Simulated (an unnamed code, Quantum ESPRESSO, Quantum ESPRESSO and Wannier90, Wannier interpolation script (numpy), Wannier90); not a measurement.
## CrB2: intrinsic Hall effects

How large a transverse current does the Berry curvature of CrB2 drive, and how does it follow the filling?

Method: PBE, plane waves, spinors with spin–orbit coupling; Wannier interpolation, in Quantum ESPRESSO and Wannier90.

## (1) Set-up

Symmetry: P6/mmm, No. 191, hexagonal system. Conventional cell: a = 2.970 Å, b = 2.970 Å, c = 3.070 Å, α = 90.00°, β = 90.00°, γ = 120.00°. Nearest to Cr lie 12 B at 2.30 Å. B has 3 B at 1.71 Å and 6 Cr at 2.30 Å nearest. Farther neighbours are not listed.

Structure file:

```cif
data_structure
_symmetry_space_group_name_H-M 'P 1'
_symmetry_Int_Tables_number 1
_cell_length_a 2.9700
_cell_length_b 2.9700
_cell_length_c 3.0700
_cell_angle_alpha 90.000
_cell_angle_beta 90.000
_cell_angle_gamma 120.000
_cell_volume 23.45
loop_
_atom_site_label
_atom_site_type_symbol
_atom_site_fract_x
_atom_site_fract_y
_atom_site_fract_z
_atom_site_occupancy
Cr1 Cr 0.00000 0.00000 0.00000 1
B2 B 0.33333 0.66667 0.50000 1
B3 B 0.66667 0.33333 0.50000 1
```

The cell is taken from the Crystallography Open Database. 

## (2) SCF on spinors

Anomalous and spin Hall currents need spin–orbit coupling here, so the states are spinors from the start. The run fixes the density and the energy scale for the windows of the Wannier step. With the coupling on, the direction of the moments lowers the symmetry and decides which components may be finite.

Starting order: parallel moments, majority spin along (0.00, 0.00, 1.00).

The input, scf.in:

```
&control
  calculation = 'scf', prefix = 'w', outdir = './tmp', pseudo_dir = './pseudo'
/
&system
  ibrav = 0, nat = 3, ntyp = 2
  ecutwfc = 71
  occupations = 'smearing', smearing = 'mv', degauss = 0.009996
  nbnd = 45
  noncolin = .true., lspinorb = .true.
  starting_magnetization(1) = 0.268, angle1(1) = 0.0000, angle2(1) = 0.0000
/
&electrons
  conv_thr = 1e-09, mixing_beta = 0.4, mixing_mode = 'local-TF', electron_maxstep = 100
/
CELL_PARAMETERS angstrom
 2.97000000 0.00000000 0.00000000
 -1.48500000 2.57209545 0.00000000
 0.00000000 0.00000000 3.07000000
ATOMIC_SPECIES
 Cr 1.0 Cr.upf
 B 1.0 B.upf
ATOMIC_POSITIONS crystal
 Cr 0.00000000 0.00000000 0.00000000
 B 0.33333333 0.66666667 0.50000000
 B 0.66666667 0.33333333 0.50000000
K_POINTS automatic
 7 7 6 0 0 0
```

Run with:

```sh
OMP_NUM_THREADS=1 mpirun -n 4 pw.x -nk 4 -in scf.in > scf.out
```

Output:

```text
[excerpt: banner, timings and solver notes left out]
Program PWSCF v.7.5 starts
     bravais-lattice index     =            0
     lattice parameter (alat)  =       5.6125  a.u.
     unit-cell volume          =     158.2627 (a.u.)^3
     number of atoms/cell      =            3
     number of atomic types    =            2
     number of electrons       =        20.00
     number of Kohn-Sham states=           45
     kinetic-energy cutoff     =      71.0000  Ry
     charge density cutoff     =     284.0000  Ry
     scf convergence threshold =      1.0E-09
     mixing beta               =       0.4000
     number of iterations used =            8  local-TF  mixing
     Exchange-correlation= PBE
                           (   1   4   3   4   0   0   0)
     Noncollinear calculation with spin-orbit
     celldm(1)=   5.612487  celldm(2)=   0.000000  celldm(3)=   0.000000
     celldm(4)=   0.000000  celldm(5)=   0.000000  celldm(6)=   0.000000
     crystal axes: (cart. coord. in units of alat)
               a(1) = (   1.000000   0.000000   0.000000 )
               a(2) = (  -0.500000   0.866025   0.000000 )
               a(3) = (   0.000000   0.000000   1.033670 )
     reciprocal axes: (cart. coord. in units 2 pi/alat)
               b(1) = (  1.000000  0.577350 -0.000000 )
               b(2) = (  0.000000  1.154701  0.000000 )
               b(3) = (  0.000000 -0.000000  0.967427 )
     PseudoPot. # 1 for Cr read from file:
     ./pseudo/Cr.upf
     Pseudo is Norm-conserving + core correction, Zval = 14.0
     Generated using ONCVPSP code by D. R. Hamann
     PseudoPot. # 2 for B  read from file:
     ./pseudo/B.upf
     Pseudo is Norm-conserving + core correction, Zval =  3.0
     Generated using ONCVPSP code by D. R. Hamann
     atomic species   valence    mass     pseudopotential
     Cr               14.00     1.00000     Cr( 1.00)
     B                 3.00     1.00000     B ( 1.00)
     24 Sym. Ops., with inversion, found
   Cartesian axes
     site n.     atom                  positions (alat units)
         1        Cr     tau(   1) = (   0.0000000   0.0000000   0.0000000  )
         2        B      tau(   2) = (  -0.0000000   0.5773503   0.5168350  )
         3        B      tau(   3) = (   0.5000000   0.2886751   0.5168350  )
     number of k points=    32  Marzari-Vanderbilt smearing, width (Ry)=  0.0100
                       cart. coord. in units 2pi/alat
        k(    1) = (   0.0000000   0.0000000   0.0000000), wk =   0.0034014
[... cut ...]
   -56.2516 -54.3827 -28.1218 -27.8524 -27.3415 -26.0265 -25.6913 -25.4826
     6.2429   6.2953   7.9348   8.0099   8.9534   9.1627  12.6582  13.2254
    13.4036  14.2094  15.6555  16.4514  16.5470  17.4156  17.9581  18.4822
    20.4765  21.3093  21.4129  21.9998  25.9567  26.3677  26.7548  26.9577
    26.9983  27.3377  28.6314  28.9840  31.4048  31.6280  32.6960  32.8961
    35.5583  35.6199  37.3121  37.8842  42.3395
          k = 0.2857 0.4949 0.3225 (  1590 PWs)   bands (ev):
   -56.2482 -54.3791 -28.1182 -27.8925 -27.3355 -26.0242 -25.7379 -25.4756
     6.5019   6.5653   8.0363   8.1377   9.5320   9.6821  12.0218  12.4085
    12.5330  13.2152  16.0559  16.9588  17.6706  18.3230  18.7048  19.0190
    19.1776  20.1365  20.2885  21.1035  23.4479  23.9832  27.0259  27.2109
    27.3612  27.3845  30.4956  30.6770  33.3431  33.5246  33.5796  33.8014
    35.6189  35.6805  40.7547  40.8897  41.1598
          k = 0.2857 0.4949-0.4837 (  1596 PWs)   bands (ev):
   -56.2466 -54.3774 -28.1164 -27.9127 -27.3325 -26.0230 -25.7611 -25.4722
     6.6129   6.6925   8.0903   8.2082   9.9467  10.0310  11.6926  12.0017
    12.2013  12.8235  16.0628  17.4578  18.3097  18.6078  18.6670  19.1255
    19.4160  19.4525  19.8263  20.7396  22.2706  22.8150  26.8250  26.9196
    27.5315  27.5896  31.2169  31.3225  34.5044  34.6609  34.7143  34.9198
    35.5573  35.6487  40.9479  41.1391  41.4131
     the Fermi energy is    16.5537 ev
!    total energy              =    -189.81670742 Ry
     estimated scf accuracy    <          7.3E-10 Ry
     smearing contrib. (-TS)   =       0.00009170 Ry
     internal energy E=F+TS    =    -189.81679912 Ry
     The total energy is F=E-TS. E is the sum of the following terms:
     one-electron contribution =     -66.77462555 Ry
     hartree contribution      =      44.83244792 Ry
     xc contribution           =     -31.50863752 Ry
     ewald contribution        =    -136.36598397 Ry
     total magnetization       =     0.00     0.00     1.66 Bohr mag/cell
     absolute magnetization    =     1.83 Bohr mag/cell
     convergence has been achieved in  11 iterations
     XML data file, charge density, pseudopotentials, collected wavefunctions
     Called by init_run:
     Called by electrons:
     Called by c_bands:
     Called by *egterg:
     Called by h_psi:
                                        0.00s GPU  (     365 calls)
     General routines
     Parallel routines
=------------------------------------------------------------------------------=
   JOB DONE.
=------------------------------------------------------------------------------=
=------------------------------------------------------------------------------=
   JOB DONE.
=------------------------------------------------------------------------------=
```

The job ended after 14 s (4 MPI ranks of Arm Neoverse V2, shared host).

This step gave:

| Item | Value |
| --- | --- |
| Fermi energy | 16.55 eV |
| magnetization | 0, 0, 1.66 μB |
| absolute magnetization | 1.83 μB |

Spin moment in the sphere by atom:

```
atom  x (μB)  y (μB)  z (μB)  size
 Cr1    0.00    0.00    1.59  1.59
  B2    0.00    0.00   -0.03  0.03
  B3    0.00    0.00   -0.03  0.03
```

The run ends ferromagnetic, in the typed pattern.

## (3) Reference path

A path that lies mostly off the mesh serves as the test of the interpolation.

The input, bands.in:

```
&control
  calculation = 'bands', prefix = 'w', outdir = './tmp', pseudo_dir = './pseudo', verbosity = 'low'
/
&system
  ibrav = 0, nat = 3, ntyp = 2
  ecutwfc = 71
  occupations = 'smearing', smearing = 'mv', degauss = 0.009996
  nbnd = 45
  noncolin = .true., lspinorb = .true.
  starting_magnetization(1) = 0.268, angle1(1) = 0.0000, angle2(1) = 0.0000
/
&electrons
  conv_thr = 1e-09, mixing_beta = 0.4, mixing_mode = 'local-TF', electron_maxstep = 100, diago_full_acc = .true.
/
CELL_PARAMETERS angstrom
 2.97000000 0.00000000 0.00000000
 -1.48500000 2.57209545 0.00000000
 0.00000000 0.00000000 3.07000000
ATOMIC_SPECIES
 Cr 1.0 Cr.upf
 B 1.0 B.upf
ATOMIC_POSITIONS crystal
 Cr 0.00000000 0.00000000 0.00000000
 B 0.33333333 0.66666667 0.50000000
 B 0.66666667 0.33333333 0.50000000
K_POINTS crystal_b
6
 0.00000000 0.00000000 0.00000000 10
 0.50000000 -0.00000000 0.00000000 10
 0.33333333 0.33333333 0.00000000 10
 0.00000000 0.00000000 0.00000000 10
 0.00000000 0.00000000 0.50000000 10
 0.50000000 -0.00000000 0.50000000 10
```

Run with:

```sh
OMP_NUM_THREADS=1 mpirun -n 4 pw.x -nk 4 -in bands.in > bands.out
```

Output:

```text
[excerpt: banner, timings and solver notes left out]
[banner, memory and clock lines left out]
     bravais-lattice index     =            0
     lattice parameter (alat)  =       5.6125  a.u.
     unit-cell volume          =     158.2627 (a.u.)^3
     number of atoms/cell      =            3
     number of atomic types    =            2
     number of electrons       =        20.00
     number of Kohn-Sham states=           45
     kinetic-energy cutoff     =      71.0000  Ry
     charge density cutoff     =     284.0000  Ry
     Exchange-correlation= PBE
[...]
k = 0.5000 0.2887 0.4837 (  1612 PWs)   bands (ev):
   -56.2484 -54.3795 -28.1124 -27.9145 -27.3195 -26.0214 -25.7636 -25.4554
     6.1883   6.2739   8.0960   8.1139  10.9273  11.2192  11.4254  12.1061
    12.1385  12.1704  16.0975  16.4758  18.3883  18.6219  18.6931  19.0372
    19.7369  19.8713  20.0265  21.0269  21.9279  21.9855  26.8746  27.2348
    28.5792  29.0429  31.6659  31.7287  33.3438  33.4532  34.2278  34.2474
    34.4076  34.4686  40.7285  41.1074  41.6682
     XML data file, pseudopotentials, collected wavefunctions
                                        0.00s GPU  (     630 calls)
                                        0.00s GPU  (     630 calls)
```

It took 18 s on 4 MPI ranks.

## (4) Non-self-consistent run

This interface needs every point of a uniform mesh, without symmetry, and many empty states for the outer window.

The input, nscf.in:

```
&control
  calculation = 'nscf', prefix = 'w', outdir = './tmp', pseudo_dir = './pseudo', verbosity = 'low'
/
&system
  ibrav = 0, nat = 3, ntyp = 2
  ecutwfc = 71
  occupations = 'smearing', smearing = 'mv', degauss = 0.009996
  nbnd = 78
  noncolin = .true., lspinorb = .true.
  starting_magnetization(1) = 0.268, angle1(1) = 0.0000, angle2(1) = 0.0000
  nosym = .true., noinv = .true.
/
&electrons
  conv_thr = 1e-09, mixing_beta = 0.4, mixing_mode = 'local-TF', electron_maxstep = 100, diago_full_acc = .true.
/
CELL_PARAMETERS angstrom
 2.97000000 0.00000000 0.00000000
 -1.48500000 2.57209545 0.00000000
 0.00000000 0.00000000 3.07000000
ATOMIC_SPECIES
 Cr 1.0 Cr.upf
 B 1.0 B.upf
ATOMIC_POSITIONS crystal
 Cr 0.00000000 0.00000000 0.00000000
 B 0.33333333 0.66666667 0.50000000
 B 0.66666667 0.33333333 0.50000000
K_POINTS crystal
64
 0.0000000000 0.0000000000 0.0000000000 0.01562500
 0.0000000000 0.0000000000 0.2500000000 0.01562500
 0.0000000000 0.0000000000 0.5000000000 0.01562500
 ... (the rest of the uniform mesh)
```

Run with:

```sh
OMP_NUM_THREADS=1 mpirun -n 4 pw.x -nk 4 -in nscf.in > nscf.out
```

Output:

```text
[excerpt: banner, timings and solver notes left out]
[banner, memory and clock lines left out]
     bravais-lattice index     =            0
     lattice parameter (alat)  =       5.6125  a.u.
     unit-cell volume          =     158.2627 (a.u.)^3
     number of atoms/cell      =            3
     number of atomic types    =            2
     number of electrons       =        20.00
     number of Kohn-Sham states=           78
     kinetic-energy cutoff     =      71.0000  Ry
     charge density cutoff     =     284.0000  Ry
[...]
34.9887  35.0286  39.5870  40.1542  40.8059  41.0482  42.3283  42.6594
    45.4156  45.7047  46.5256  46.6784  49.5641  49.8609  51.2104  51.4423
    52.0391  52.2682  52.3367  52.6702  54.4578  54.8800  56.2901  56.5453
    56.8593  57.0832  57.8795  58.4847  59.9679  60.2547  60.4449  60.9178
    61.9574  62.5899  63.4031  63.5260  63.8411  63.9189
     the Fermi energy is    16.5786 ev
     (compare with:    16.5537 eV, computed in scf)
     XML data file, pseudopotentials, collected wavefunctions
                                        0.00s GPU  (     580 calls)
                                        0.00s GPU  (     580 calls)
```

It took 39 s on 4 MPI ranks; 2.6 min of CPU time.

## (5) The interface to Wannier90

Overlaps between neighbouring points give spreads and the position operator; the spin matrices serve the spin current.

The input, pw2wan.in:

```
&inputpp
  outdir = './tmp', prefix = 'w', seedname = 'w'
  write_mmn = .true., write_amn = .true., write_spn = .true., spn_formatted = .true.
/
```

Run with:

```sh
OMP_NUM_THREADS=1 mpirun -n 4 pw2wannier90.x -in pw2wan.in > pw2wannier90.out
```

Output:

```text
[excerpt: banner, timings and solver notes left out]
[banner, memory and clock lines left out]
     Reading nscf_save data
     ./tmp/w.save/
     IMPORTANT: XC functional enforced from input :
     Exchange-correlation= PBE
                           (   1   4   3   4   0   0   0)
     Any further DFT definition will be discarded
     Please, verify this is what you really want
     Reading collected, re-writing distributed wavefunctions
      Spin CASE ( non-collinear )
  Wannier mode is: standalone
  -----------------
  *** Reading nnkp
  -----------------
[...]
0.000000    0.000000    0.000000  1  1  1    1.000000
[... cut ...]
  *** Compute  A projections
  Number of local k points =       64
  AMN calculated
  ---------------
  *** Compute  M
  ---------------
  Number of local k points =       64
  MMN calculated
  ------------------
  *** Compute  Spin
  ------------------
  Number of local k points =       64
  SPIN calculated
  *** Orbital terms are not computed
  *** SHC terms are not computed
  ----------------
  *** Write bands
  ----------------
  *** Plot info is not printed
  *** Parity info is not printed
  ------------
  *** Stop pp
  ------------
     Internal routines:
     Internal routines:
```

Wall time 14 s (4 MPI ranks); 54 s of CPU time.

## (6) Wannier90

Wannier90 first disentangles the subspace, then fixes the gauge.

The input, w.win:

```
num_wann = 34
num_bands = 70
exclude_bands = 1-8
dis_win_max = 63.87
dis_froz_max = 18.55
dis_num_iter = 200
dis_conv_tol = 1e-7
dis_mix_ratio = 0.8
num_iter = 200
conv_tol = 1e-6
conv_window = 4
num_print_cycles = 50
guiding_centres = true
spinors = true
spn_formatted = true
write_u_matrices = true
begin projections
f=0.000000,0.000000,0.000000:s;p;d
f=0.333333,0.666667,0.500000:s;p
f=0.666667,0.333333,0.500000:s;p
end projections
begin unit_cell_cart
ang
 2.97000000 0.00000000 0.00000000
 -1.48500000 2.57209545 0.00000000
 0.00000000 0.00000000 3.07000000
end unit_cell_cart
begin atoms_frac
Cr 0.00000000 0.00000000 0.00000000
B 0.33333333 0.66666667 0.50000000
B 0.66666667 0.33333333 0.50000000
end atoms_frac
mp_grid = 4 4 4
begin kpoints
 0.0000000000 0.0000000000 0.0000000000
 0.0000000000 0.0000000000 0.2500000000
 0.0000000000 0.0000000000 0.5000000000
 ... (the rest of the uniform mesh)
end kpoints
```

Run with:

```sh
OMP_NUM_THREADS=1 mpirun -n 4 wannier90.x w > wannier90.out
```

Output:

```text
[excerpt: banners, tables of k-points and intermediate centres left out]
                                    SYSTEM
                                    ------
                              Lattice Vectors (Ang)
                    a_1     2.970000   0.000000   0.000000
                    a_2    -1.485000   2.572095   0.000000
                    a_3     0.000000   0.000000   3.070000
                   Unit Cell Volume:      23.45211  (Ang^3)
                        Reciprocal-Space Vectors (Ang^-1)
                    b_1     2.115551   1.221414  -0.000000
                    b_2     0.000000   2.442827   0.000000
                    b_3     0.000000  -0.000000   2.046640
 *----------------------------------------------------------------------------*
 |   Site       Fractional Coordinate          Cartesian Coordinate (Ang)     |
 +----------------------------------------------------------------------------+
 | cr   1   0.00000   0.00000   0.00000   |    0.00000   0.00000   0.00000    |
 | b    1   0.33333   0.66667   0.50000   |   -0.00000   1.71473   1.53500    |
 | b    2   0.66667   0.33333   0.50000   |    1.48500   0.85737   1.53500    |
 *----------------------------------------------------------------------------*
                                ------------
                                K-POINT GRID
                                ------------
             Grid size =  4 x  4 x  4      Total points =   64
 *---------------------------------- MAIN ------------------------------------*
 |  Number of Wannier Functions               :                34             |
 |  Number of Objective Wannier Functions     :                34             |
[... cut ...]
  WF centre and spread    2  ( -0.643583,  0.088077,  0.000004 )     0.85587969
  WF centre and spread    3  ( -0.000505,  0.000740,  0.656700 )     0.86519676
  WF centre and spread    4  ( -0.000722, -0.000693,  0.697335 )     0.90227463
  WF centre and spread    5  (  0.463699,  0.306185,  0.000626 )     0.80525143
  WF centre and spread    6  (  0.658992, -0.047964,  0.003901 )     0.86068873
  WF centre and spread    7  ( -0.194557, -0.519717,  0.001669 )     0.80627692
  WF centre and spread    8  ( -0.094280, -0.654834,  0.002182 )     0.85743566
  WF centre and spread    9  (  0.000460, -0.001591, -0.659260 )     0.85116565
  WF centre and spread   10  (  0.002803, -0.001240, -0.704257 )     0.86108464
  WF centre and spread   11  ( -0.000031, -0.000004,  0.000208 )     0.59580008
  WF centre and spread   12  ( -0.000811,  0.000011,  0.000770 )     0.65151244
  WF centre and spread   13  (  0.000006,  0.000124,  0.000190 )     0.59579344
  WF centre and spread   14  (  0.000001,  0.001078,  0.000529 )     0.65146085
  WF centre and spread   15  ( -0.554561,  0.024217,  0.000059 )     0.80582493
  WF centre and spread   16  (  0.052686,  0.647064,  0.001910 )     0.85684553
  WF centre and spread   17  (  0.433668, -0.345720,  0.001243 )     0.80606761
  WF centre and spread   18  (  0.024344, -0.030501, -0.000086 )     0.69911635
  WF centre and spread   19  ( -0.309328,  1.895866,  1.664604 )     0.50787462
  WF centre and spread   20  ( -0.301549,  1.898242,  1.407022 )     0.50171044
  WF centre and spread   21  ( -0.000078,  1.714752,  1.142665 )     0.50733592
  WF centre and spread   22  (  0.000081,  1.714974,  1.922880 )     0.50103021
  WF centre and spread   23  (  0.311542,  1.892035,  1.664512 )     0.50789764
  WF centre and spread   24  (  0.309688,  1.884174,  1.406975 )     0.50130870
  WF centre and spread   25  ( -0.002221,  1.356231,  1.664603 )     0.50758382
  WF centre and spread   26  ( -0.008080,  1.361802,  1.407328 )     0.50206410
  WF centre and spread   27  (  1.794302,  0.676213,  1.664749 )     0.50714845
  WF centre and spread   28  (  1.816254,  0.656049,  1.621307 )     0.48936528
  WF centre and spread   29  (  1.485109,  0.857372,  1.142663 )     0.50730710
  WF centre and spread   30  (  1.484915,  0.857368,  1.270143 )     0.56677561
  WF centre and spread   31  (  1.173412,  0.680034,  1.664433 )     0.50813198
  WF centre and spread   32  (  1.145143,  0.670950,  1.621406 )     0.48906800
  WF centre and spread   33  (  1.487122,  1.215824,  1.664544 )     0.50794528
  WF centre and spread   34  (  1.493560,  1.244766,  1.621514 )     0.48993208
  Sum of centres and spreads ( 11.879105, 20.577463, 24.554368 )    22.23541120
         Spreads (Ang^2)       Omega I      =    17.179089268
        ================       Omega D      =     0.002865329
                               Omega OD     =     5.053456605
    Final Spread (Ang^2)       Omega Total  =    22.235411201
 Writing checkpoint file w.chk... done
 *---------------------------------------------------------------------------*
 |                               PLOTTING                                    |
 *---------------------------------------------------------------------------*
 *===========================================================================*
 *===========================================================================*
 All done: wannier90 exiting
```

This step gave:

```
gauge-invariant spread : 17.18 Å²
diagonal spread        : 0.002865 Å²
off-diagonal spread    : 5.053 Å²
total spread           : 22.24 Å²
```

(Part 1 of 4 ends here.)

[Logs and program files are shortened in this print: banners, set-up blocks, solver, clock and traceback lines can be left out without a mark of their own.]

[Logs are printed without paths, hosts, clocks, repeated set-up lines and the standing remarks that a program may print on its own settings, such as how far it seeks lower states.]

[Hosts, paths, dates, database ids (printed as entryN), source tags and the programs' standing remarks are cut or masked in the printed files.]

[Where a cell is said to come from a database of computed structures, the database is the Materials Project.]

[Lattice constants of own cells that a recipe calls measured were typed without a cited source.]
